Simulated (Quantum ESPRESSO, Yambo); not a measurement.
An input for Yambo 5.3.0 (SnS2 (P-3m1)):

```
HF_and_locXC
gw0
dyson
ppa
em1d
rim_cut
RandQpts= 1000000
RandGvec= 1 RL
EXXRLvcs= 84 Ry
VXCRLvcs= 336 Ry
Chimod= "HARTREE"
% BndsRnXp
 1 | 117 |
%
NGsBlkXp= 9.5 Ry
% LongDrXp
 1 | 1 | 1 |
%
% GbndRnge
 1 | 117 |
%
DysSolver= "n"
ExtendOut
PPAPntXp= 27.21138 eV
% QPkrange
 1 | 1 | 16 | 19 |
 4 | 4 | 16 | 19 |
%
```

```sh
OMP_NUM_THREADS=1 mpirun -n 8 yambo -F gw1.in -J gw1 -C gw1 > gw1.log
```

The stored states that it reads are on a 3×3×2 mesh. It takes space group P-3m1 (No. 164, trigonal). The conventional cell has a = 3.646 Å, b = 3.646 Å, c = 5.893 Å, α = 90.00°, β = 90.00°, γ = 120.00°. Sn has 6 S at 2.58 Å nearest. Nearest to S lie 3 Sn at 2.58 Å. Farther neighbours and most contacts between anions are not listed.

Question: Estimate wall time and host memory on 8 MPI ranks of Arm Neoverse V1, shared host.

It took 23 s; on shared hardware allow 11 s to 46 s. Peak host memory was 3.2 GiB.

The screening grows as filled bands × empty bands × pairs of k points, times the square of the screening basis for the matrix.

[Paths, hosts, dates, memory and timing lines, banners, echoed tables and standing remarks are left out of the program output.]

[Logs are printed without paths, hosts, clocks, repeated set-up lines and the standing remarks that a program may print on its own settings, such as how far it seeks lower states.]

[Runs of the session that timed out or met a known fault of the program may be left out.]

[Hosts, paths, dates, database ids (printed as entryN), source tags and the programs' standing remarks are cut or masked in the printed files.]

[This study's Quantum ESPRESSO runs used version 7.5.]
